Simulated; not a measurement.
**Grüneisen parameters and expansion of TlCl (Pm-3m)**

Wanted: mode Grüneisen parameters of TlCl and a free-energy fit over volumes.

Main program and level: unnamed code; DFT PBE, scalar-relativistic, plane waves, PAW.

The database entry behind the starting cell differs from later determinations by our own check (0.1 to 0.3 % short, probably kX units), so it need not match the best structure at ambient conditions.

## Step 1: The starting structure

Symmetry: Pm-3m, No. 221, cubic system. Conventional cell: a = 3.834 Å, b = 3.834 Å, c = 3.834 Å, α = 90.00°, β = 90.00°, γ = 90.00°. Tl has 8 Cl at 3.32 Å nearest. Nearest to Cl lie 8 Tl at 3.32 Å. Farther neighbours and most contacts between anions are not listed.

## Step 2: A first coarse run

A cheap single point shows whether the cell is a metal or an insulator and how far it is from rest; that sets the k-mesh and the occupations of what follows.

The input, input.yaml:

```yaml
crystal:
  lattice:
    - [3.834, 0.0, 0.0]
    - [0.0, 3.834, 0.0]
    - [0.0, 0.0, 3.834]
  atoms:
    - { symbol: Tl, position: [0.0, 0.0, 0.0] }
    - { symbol: Cl, position: [0.5, 0.5, 0.5] }
kpoints:
  mp_grid: { grid: [6, 6, 6] }
hamiltonian:
  xc: pbe
scf:
  occupations: { method: gaussian, width: 0.1 }
output:
  forces: true
  stress: true
  eigenvalues: true
```

Run with:

```
dft run input.yaml --threads 2 --pin off --max-ram 5120MiB --backend cpu --events-out ev --progress --plain --runs-dir out
```

Numbers of over 12 decimals in the logs are rounded to 6 here.

What it wrote:

```text
Engine: dft, aarch64-unknown-linux-gnu
Pseudopotentials: kind: paw
Pseudopotential: Tl, paw, valence charge 13, recommended cutoff 420 eV (normal), Tl.paw
Pseudopotential: Cl, paw, valence charge 7, recommended cutoff 420 eV (normal), Cl.paw
Functional definition: PBE
  parameter kappa = 0.804
  parameter beta = 0.066725
  exchange = pbe_x(kappa = kappa, mu = beta*pi^2/3)
  correlation = pbe_c(beta = beta)
Crystal: 2 atoms, lattice volume = 56.358 Å³
Basis set: ecut = 420 eV, 1141 PW (Γ), exchange–correlation on 54×54×54 points (8 copies of the dense FFT grid, shifted against one another)
Bands: 14, of which v1, the nominal top of the filled ones, is band 10 counted from 1 (9 counted from 0)
Symmetry: 48 space group operations
Space group: Pm-3m (ITA 221), of the structure as read, at distance tolerance 3.8e-5 Å
k-points: 20 of 216
Non-local potential: Tl, projectors of the file, l = 0: 2, l = 1: 2, l = 2: 2, l = 3: 1
Non-local potential: Cl, projectors of the file, l = 0: 2, l = 1: 2, l = 2: 2
PAW form: soft (Blöchl's): semilocal exchange-correlation on the pseudo side does not see the compensation charge
PAW one-centre angular grid: Tl, 590 points (default); XC on 64 Gauss nodes
PAW one-centre angular grid: Cl, 110 points (default); XC on 64 Gauss nodes
Initial density: superposition of atomic densities (neutral atoms: chi_scale 0, normalization atom), corrected by the library's trained network
Initial wavefunctions: pseudopotential atomic-orbital guess
Functional: x = pbe(κ = 0.804, μ = 0.219515), c = pbe(β = 0.066725)
SCF iter   1: F=—  HF=-12525.599185 eV  |F-HF|=—  |Δ(HF+E_count)|=         —  Δρ=4.59e-4  dr2=9.86e-5  ethr=1.77e-3  ⟨swp⟩=5.8  Hψ=1543  notcnv=0
preconditioner: auto → none  [insulator: Δε(μ)=2.064 eV  Ē_g=13.440 eV  σ=0.100 eV  W_gap=1.00  n_scr=6 (ndim 8)  ℏωp=22.1 eV  f_vac=0.000  D(μ)=0.00/eV (n_scr^D=0)  ε∞_Penn≈3.7]
SCF iter   2: F=—  HF=-12525.598514 eV  |F-HF|=—  |Δ(HF+E_count)|=   6.71e-4  Δρ=9.33e-4  dr2=9.26e-4  ethr=4.93e-7  ⟨swp⟩=3.0  Hψ=701  notcnv=0
SCF iter   3: F=—  HF=-12525.598352 eV  |F-HF|=—  |Δ(HF+E_count)|=   1.62e-4  Δρ=6.05e-4  dr2=3.89e-4  ethr=4.93e-7  ⟨swp⟩=2.0  Hψ=480  notcnv=0
SCF iter   4: F=—  HF=-12525.598265 eV  |F-HF|=—  |Δ(HF+E_count)|=   8.70e-5  Δρ=2.61e-4  dr2=6.99e-5  ethr=4.93e-7  ⟨swp⟩=2.0  Hψ=480  notcnv=0
SCF iter   5: F=—  HF=-12525.598258 eV  |F-HF|=—  |Δ(HF+E_count)|=   7.17e-6  Δρ=1.72e-4  dr2=1.98e-5  ethr=3.49e-7  ⟨swp⟩=2.0  Hψ=480  notcnv=0
SCF iter   6: F=—  HF=-12525.598281 eV  |F-HF|=—  |Δ(HF+E_count)|=   2.32e-5  Δρ=2.82e-4  dr2=7.92e-5  ethr=9.91e-8  ⟨swp⟩=2.0  Hψ=480  notcnv=0  recentre
SCF iter   7: F=—  HF=-12525.598260 eV  |F-HF|=—  |Δ(HF+E_count)|=   2.10e-5  Δρ=1.12e-4  dr2=1.24e-5  ethr=9.91e-8  ⟨swp⟩=2.0  Hψ=480  notcnv=0
SCF iter   8: F=—  HF=-12525.598257 eV  |F-HF|=—  |Δ(HF+E_count)|=   3.32e-6  Δρ=4.04e-5  dr2=1.68e-6  ethr=6.18e-8  ⟨swp⟩=1.9  Hψ=348  notcnv=0
SCF iter   9: F=—  HF=-12525.598256 eV  |F-HF|=—  |Δ(HF+E_count)|=   4.78e-7  Δρ=1.12e-5  dr2=1.26e-7  ethr=8.39e-9  ⟨swp⟩=2.0  Hψ=327  notcnv=0
SCF iter  10: F=-12525.598256 eV  HF=-12525.598256 eV  |F-HF|=5.46e-12  |Δ(HF+E_count)|=   3.55e-8  Δρ=1.83e-7  dr2=9.80e-12  ethr=5.00e-10  ⟨swp⟩=4.0  Hψ=906  notcnv=0
SCF 1 converged in 10 iterations: F = -12525.598256 eV  dr2 = 9.80e-12
  greatest PAW one-centre occupation: 0.967 electrons in one spin orbital (limit 2), on the Tl atom at site 0 (counted from 0), in its partial waves of l = 2
SCF converged after 10 iterations
Free energy (F): -12525.598256 eV
Harris-Foulkes:  -12525.598256 eV  (|F-HF|=5.46e-12)
Internal energy: -12525.598256 eV  (E = F + TS)
E sigma→0 (E₀):  -12525.598256 eV
Fermi energy:    6.254441 eV
--- Per-component energies (eV) ---
  E_band       = -38.678562
  E_kinetic    = 492.402875
  E_local      = -1191.408681  (includes V_loc(G=0)·N_el)
  E_nonlocal   = 346.413876
  E_hartree    = 422.036280
  E_xc         = -338.478319
  E_vxc        = -264.502120  (∫ρ·V_xc dr)
  E_paw        = -10820.950559  (= ΣΔE_a)
  E_vpaw       = -265.657177  (= ΣTr[D̂ρ^β])
  E_aug_tail   = 0.000124  (compensation charges beyond the density's cutoff)
  E_ewald      = -1435.613851
  E_smearing   = -0.000000  (= −TS)
  E_closure    = -0.000000  (closes the sum)
  Σ components = -12525.598256   (vs F -12525.598256, Δ=0.00e0)
--- Forces (eV/Å), atoms counted from 1 ---
  atom   1  Tl    -0.00000000     0.00000000    -0.00000000
  atom   2  Cl     0.00000000     0.00000000    -0.00000000
  max |Σ_I F_I| component: 1.87e-30 eV/Å
--- Stress (GPa, compression-positive) ---
        1.293478       0.000000       0.000000
        0.000000       1.293478       0.000000
        0.000000       0.000000       1.293478
  P = ⅓ Tr σ = 1.2935 GPa (12.935 kbar)
--- Band table (eV; the first three rows and the last of 20) ---
  k-point 0: bands = [... 6 lower, 0.6618, 3.6828, 3.6828, 3.6828, 13.0062, 13.0062, 13.0344, 13.0344]
  k-point 1: bands = [... 6 lower, 0.4206, 3.7847, 3.7847, 3.9116, 10.8558, 12.7132, 12.7132, 13.1716]
  k-point 2: bands = [... 6 lower, -0.0236, 4.0001, 4.0001, 4.5735, 8.5494, 12.0787, 12.0787, 13.6074]
  k-point 19: bands = [... 6 lower, 3.0662, 3.1929, 3.1929, 3.1929, 7.7492, 7.7492, 7.7492, 18.0493]
```

The job ended after 1.1 s (2 threads of Arm Neoverse V2, shared host; peak memory 0.28 GiB; 1.6 s of CPU time).

Numbers from this step:

```yaml
pressure: 1.293 GPa
gap_on_the_k_mesh: 2.075 eV
volume_per_atom: 28.18 Å³
```

The start is under 1.3 GPa at this level and looks like an insulator or semiconductor on this mesh.

## Step 3: Finding the static equilibrium

Phonons are second derivatives about a minimum, so cell and atoms are relaxed first, inside the symmetry of the start.

input.yaml, the sections that differ from step 2:

```yaml
kpoints:
  mp_grid: { grid: [8, 8, 8] }
scf:
  occupations: { method: gaussian, width: 0.02 }
output:
  forces: true
  stress: true
  eigenvalues: true
  write_density: true
  write_potential: true
  elf: true
  volumetric_format: npy
relax:
  adjacent_minimum: "off"
  f_tol: 0.005
  max_steps: 80
  cell: { stress_tol: 0.05 }
# crystal, hamiltonian: as in step 2
```

What it wrote:

```text
[...]
Crystal: 2 atoms, lattice volume = 56.358 Å³
Basis set: ecut = 420 eV, 1141 PW (Γ), exchange–correlation on 54×54×54 points (8 copies of the dense FFT grid, shifted against one another)
Bands: 14, of which v1, the nominal top of the filled ones, is band 10 counted from 1 (9 counted from 0)
Symmetry: 48 space group operations
[...]
k-points: 35 of 512
[...]
SCF iter   1: F=—  HF=-12525.599466 eV  |F-HF|=—  |Δ(HF+E_count)|=         —  Δρ=4.56e-4  dr2=9.73e-5  ethr=1.77e-3  ⟨swp⟩=6.3  Hψ=2755  notcnv=0
[...]
SCF iter   9: F=-12525.598580 eV  HF=-12525.598580 eV  |F-HF|=6.54e-8  |Δ(HF+E_count)|=   3.21e-7  Δρ=9.06e-6  dr2=8.24e-8  ethr=5.00e-10  ⟨swp⟩=6.3  Hψ=2957  notcnv=0
SCF 1 converged in 9 iterations: F = -12525.598580 eV  dr2 = 8.24e-8
[...]
relax step   1: F+E_penalty+E_count = -12525.59857988 eV  Δ(F+E_penalty+E_count) = +0.000e0 eV  max|allowed force component| = 1.284e-29 eV/Å  Δτ_max = 0.0000 Å  P = +1.288 GPa  Ω = 56.358 Å³  (9 SCF iters, dr2 threshold 1.00e-7 eV, accepted)
Crystal: 2 atoms, lattice volume = 58.100 Å³
[...]
iter 1 solved again at ethr=1.07e-5 eV; its pass at ethr=3.10e-3 eV (dr2=2.15e-3 eV) is discarded
[...]
SCF iter   5: F=-12525.607814 eV  HF=-12525.607814 eV  |F-HF|=3.62e-8  |Δ(HF+E_count)|=   1.08e-7  Δρ=7.43e-6  dr2=2.17e-8  ethr=1.00e-9  ⟨swp⟩=8.6  Hψ=3309  notcnv=0
SCF 2 converged in 5 iterations: F = -12525.607814 eV  dr2 = 2.17e-8
relax step   2: F+E_penalty+E_count = -12525.60781448 eV  Δ(F+E_penalty+E_count) = -9.235e-3 eV  max|allowed force component| = 5.218e-31 eV/Å  Δτ_max = 0.0000 Å  P = +0.482 GPa  Ω = 58.100 Å³  energy of the carried Pulay correction = -2.498e-4 eV  (5 SCF iters, dr2 threshold 2.00e-7 eV, accepted)
Crystal: 2 atoms, lattice volume = 59.193 Å³
Basis set: ecut = 420 eV, 1189 PW (Γ), exchange–correlation on 54×54×54 points (8 copies of the dense FFT grid, shifted against one another)
[...]
SCF iter   4: F=-12525.609437 eV  HF=-12525.609437 eV  |F-HF|=3.67e-8  |Δ(HF+E_count)|=   2.53e-6  Δρ=1.28e-5  dr2=1.22e-7  ethr=1.00e-9  ⟨swp⟩=6.7  Hψ=3300  notcnv=0
SCF 3 converged in 4 iterations: F = -12525.609437 eV  dr2 = 1.22e-7
relax step   3: F+E_penalty+E_count = -12525.60943703 eV  Δ(F+E_penalty+E_count) = -1.623e-3 eV  max|allowed force component| = 7.478e-31 eV/Å  Δτ_max = 0.0000 Å  P = +0.046 GPa  Ω = 59.193 Å³  energy of the carried Pulay correction = -4.003e-4 eV  (4 SCF iters, dr2 threshold 2.00e-7 eV, accepted)
[...]
SCF iter   1: F=—  HF=-12525.609841 eV  |F-HF|=—  |Δ(HF+E_count)|=         —  Δρ=7.26e-5  dr2=6.80e-7  ethr=5.57e-6  ⟨swp⟩=2.8  Hψ=3935  notcnv=0
eigensolver tolerance schedule: the retry pair's looser diagonalisation over-reported the residual by 1637.21 of it (diagonalisation noise at an unbounded share of the residual, at the tolerance the schedule requests for it); recorded, not acted on — ethr = c·dr2/N_el stays at c = 1.0e-1
[...]
SCF iter   2: F=—  HF=-12525.609839 eV  |F-HF|=—  |Δ(HF+E_count)|=   1.49e-6  Δρ=3.53e-5  dr2=1.63e-7  ethr=3.40e-9  ⟨swp⟩=2.2  Hψ=824  notcnv=0
[...]
SCF iter   6: F=-12525.609841 eV  HF=-12525.609841 eV  |F-HF|=5.46e-12  |Δ(HF+E_count)|=  1.76e-10  Δρ=4.96e-8  dr2=1.19e-12  ethr=1.00e-12  ⟨swp⟩=5.9  Hψ=2124  notcnv=0
SCF 4 converged in 6 iterations: F = -12525.609841 eV  dr2 = 1.19e-12
relax step   4: F+E_penalty+E_count = -12525.60984051 eV  Δ(F+E_penalty+E_count) = -4.035e-4 eV  max|allowed force component| = 9.532e-31 eV/Å  Δτ_max = 0.0000 Å  P = +0.045 GPa  Ω = 59.193 Å³  stress off target by 4.46e-2 GPa  SCF on the basis re-selected at this cell (its energy is not comparable with the rows above)  (6 SCF iters)
basis re-selected at this cell: Δ(F+E_penalty+E_count) = -4.035e-4 eV, ΔP = -0.001 GPa vs the last step (what re-selecting the basis moved, of the pressure what is left beyond the Pulay correction that the steps carried, after the strain that the cell walked since its last selection, with what the two solves' SCF thresholds leave and, on support functions, any second-order correction that the steps lacked; it is no m [...]
SCF converged after 6 iterations
Free energy (F): -12525.609841 eV
[...]
Internal energy: -12525.609841 eV  (E = F + TS)
E sigma→0 (E₀):  -12525.609841 eV
Fermi energy:    5.656905 eV
[...]
--- Stress (GPa, compression-positive) ---
        0.044641      -0.000000      -0.000000
       -0.000000       0.044641      -0.000000
       -0.000000      -0.000000       0.044641
  P = ⅓ Tr σ = 0.0446 GPa (0.446 kbar)
--- Band table (eV; the first three rows and the last of 35) ---
  k-point 0: bands = [... 6 lower, 0.1218, 3.2504, 3.2504, 3.2504, 12.1948, 12.1948, 12.1948, 12.4721]
  k-point 1: bands = [... 6 lower, 0.0116, 3.3037, 3.3037, 3.3521, 10.7339, 12.0355, 12.0355, 12.5696]
  k-point 2: bands = [... 6 lower, -0.2475, 3.4368, 3.4368, 3.6728, 8.9736, 11.6474, 11.6474, 12.8480]
  k-point 34: bands = [... 6 lower, 2.3546, 2.7784, 2.7784, 2.7784, 7.2713, 7.2713, 7.2713, 17.1352]
--- Relaxed structure (3 steps of the walk, 3 accepted, 1 SCFs on fresh bases) ---
  F+E_penalty+E_count = -12525.60984051 eV   max|allowed force component| = 9.532e-31 eV/Å   (the final SCF, on the basis selected at the relaxed cell)
  cell:  # Å, volume = 59.1934 Å³
    - [3.897244, 0, 0]
    - [0, 3.897244, 0.0]
    - [0, 0.0, 3.897244]
  atoms:
    - { symbol: Tl, position: [0, 0, 0] }
    - { symbol: Cl, position: [0.5, 0.5, 0.5] }
```

The job ended after 3.5 s (2 threads; peak memory 0.33 GiB).

Relaxation path:

```
step  energy less that of the first step (eV)  largest force component (eV/Å)  pressure (GPa)  volume (Å³)
   1                                   0.0000                          0.0000            1.29        56.36
   2                                  -0.0092                          0.0000            0.48        58.10
   3                                  -0.0109                          0.0000            0.05        59.19
  4*                                  -0.0113                          0.0000            0.04        59.19
```

Relaxation steps marked * repeat the geometry before them on a plane-wave basis chosen anew for their cell, so energy and pressure can jump there.

Forces are held to the 48 operations that the run works with; a distortion that breaks them can't arise in this run.

```
conventional cell, symmetrised  before  after  change
                         a (Å)   3.834  3.897  +1.6 %
                         b (Å)   3.834  3.897  +1.6 %
                         c (Å)   3.834  3.897  +1.6 %
              volume (Å³/atom)   28.18  29.60  +5.0 %
```

Final coordinates:

```xyz
2
Lattice="3.8972 0.0000 0.0000 0.0000 3.8972 0.0000 0.0000 0.0000 3.8972" Properties=species:S:1:pos:R:3 pbc="T T T"
Tl    0.0000    0.0000    0.0000
Cl    1.9486    1.9486    1.9486
```

Numbers from this step:

| Property | Result |
| --- | --- |
| pressure | 0.04464 GPa |
| gap on the k-mesh | 2.193 eV |
| volume per atom | 29.60 Å³ |

ELF in the ac plane at fractional y = 0.500, with atoms of Cl within 0.2 Å of it. It is the smooth field of the valence electrons, not physical close to the nuclei.

Ten even steps from '_' (0.02) to '@' (0.86), each cell a mean:
```
____________________________
________..--======::..______
______::++##%%%%%%**==..____
____::++%%@@@@@@@@@@##==..__
____==##@@@@@@@@@@@@@@**::__
__..++%%@@@@##**%%@@@@%%==__
__..**@@@@@@++--**@@@@%%==__
__..++@@@@@@##++##@@@@%%==__
____==%%@@@@@@@@@@@@@@##--__
____::**%%@@@@@@@@@@%%++..__
______--**%%@@@@%%##++::____
________::==++**++==::______
____________......__________
____________________________
```
Columns run along a (3.9 Å), rows up along c (3.9 Å). Atoms in or near the plane, at fractional coordinates: Cl at (0.50, 0.50).

Electrostatic potential energy in the ac plane at fractional y = 0.500, with atoms of Cl within 0.2 Å of it. With pseudopotentials it is smooth inside the atoms' cores, unlike the true potential.

Ten even steps from '0' (-44 eV) to '9' (11 eV), each cell a mean:
```
99999999999999
99999999999999
99999999999999
99999877799999
99998532469999
99997200047999
99996100027999
99996200037999
99998421258999
99999866789999
99999999999999
99999999999999
99999999999999
99999999999999
```
Columns run along a (3.9 Å; values clipped at the 3rd and 97th percentile), rows up along c (3.9 Å). Atoms in or near the plane, at fractional coordinates: Cl at (0.50, 0.50).

Valence density in the ac plane at fractional y = 0.500, with atoms of Cl within 0.2 Å of it. It is the smooth field of the valence electrons, not physical close to the nuclei.

Ten even steps from '_' (0.0 e/Å³) to '@' (1.7 e/Å³), each cell a mean:
```
____________________________
____________________________
__________........__________
________..--======::..______
______..--**%%@@%%++::______
______::++@@%%**@@%%==..____
______::**@@++__**@@==..____
______::++@@##++%%%%==..____
______..--##@@@@@@**--..____
________..--++**++--..______
__________..::::::..________
____________________________
____________________________
____________________________
```
Columns run along a (3.9 Å), rows up along c (3.9 Å). Atoms in or near the plane, at fractional coordinates: Cl at (0.50, 0.50).

The relaxation ends with a pressure of 0.04 GPa.

## Step 4: Relaxing to small residual forces and stress

The thresholds are tightened for a last relaxation ahead of the phonons, and where mesh or smearing change with them the cell follows.

The input, input.yaml:

```yaml
crystal:
  lattice:
    - [3.8972444936, 0.0, 0.0]
    - [0.0, 3.8972444936, 0.0]
    - [0.0, 0.0, 3.8972444936]
  atoms:
    - { symbol: Tl, position: [0.0, 0.0, 0.0] }
    - { symbol: Cl, position: [0.5, 0.5, 0.5] }
kpoints:
  mp_grid: { grid: [8, 8, 8] }
hamiltonian:
  xc: pbe
scf:
  occupations: { method: fixed }
output:
  forces: true
  stress: true
  eigenvalues: true
relax:
  adjacent_minimum: "off"
  f_tol: 0.001
  max_steps: 60
  cell: { stress_tol: 0.01 }
```

What it wrote:

```text
[...]
Crystal: 2 atoms, lattice volume = 59.193 Å³
Basis set: ecut = 420 eV, 1189 PW (Γ), exchange–correlation on 54×54×54 points (8 copies of the dense FFT grid, shifted against one another)
Bands: 14, of which v1, the nominal top of the filled ones, is band 10 counted from 1 (9 counted from 0)
Symmetry: 48 space group operations
[...]
k-points: 35 of 512
[...]
k-point 2: bands = [... 6 lower, -0.2651, 3.4190, 3.4190, 3.6524, 8.9468, 11.6176, 11.6176, 12.8274]
  k-point 34: bands = [... 6 lower, 2.3263, 2.7621, 2.7621, 2.7621, 7.2523, 7.2523, 7.2523, 17.0990]
--- Relaxed structure (3 steps of the walk, 3 accepted, 1 SCFs on fresh bases) ---
[...]
cell:  # Å, volume = 59.3115 Å³
    - [3.899837, 0, 0]
    - [0, 3.899837, 0]
    - [0, 0, 3.899837]
  atoms:
    - { symbol: Tl, position: [0, 0, 0] }
    - { symbol: Cl, position: [0.5, 0.5, 0.5] }
[key lines of the parts left out:]
SCF converged after 9 iterations
Free energy (F): -12525.609849 eV
Fermi energy:    4.534562 eV
P = ⅓ Tr σ = 0.0003 GPa (0.003 kbar)
```

The job ended after 3.3 s (2 threads; peak memory 0.32 GiB).

Little changed from the start: no atom moved by 0.005 Å and no cell edge by 0.1 %.

This step gave:

```yaml
pressure: 2.73e-4 GPa
gap_on_the_k_mesh: 2.198 eV
volume_per_atom: 29.66 Å³
```

The residual pressure is 2.7e-4 GPa, small enough for phonons.

(Continued in part 2 of 4.)

[Logs are printed without paths, hosts, clocks, repeated set-up lines and the standing remarks that a program may print on its own settings, such as how far it seeks lower states.]

[Hosts, paths, dates, database ids (printed as entryN), source tags and the programs' standing remarks are cut or masked in the printed files.]

[A step with changed settings may run another functional than the one named; its input shows which.]

[Of the runs on displaced cells, only some may be shown.]
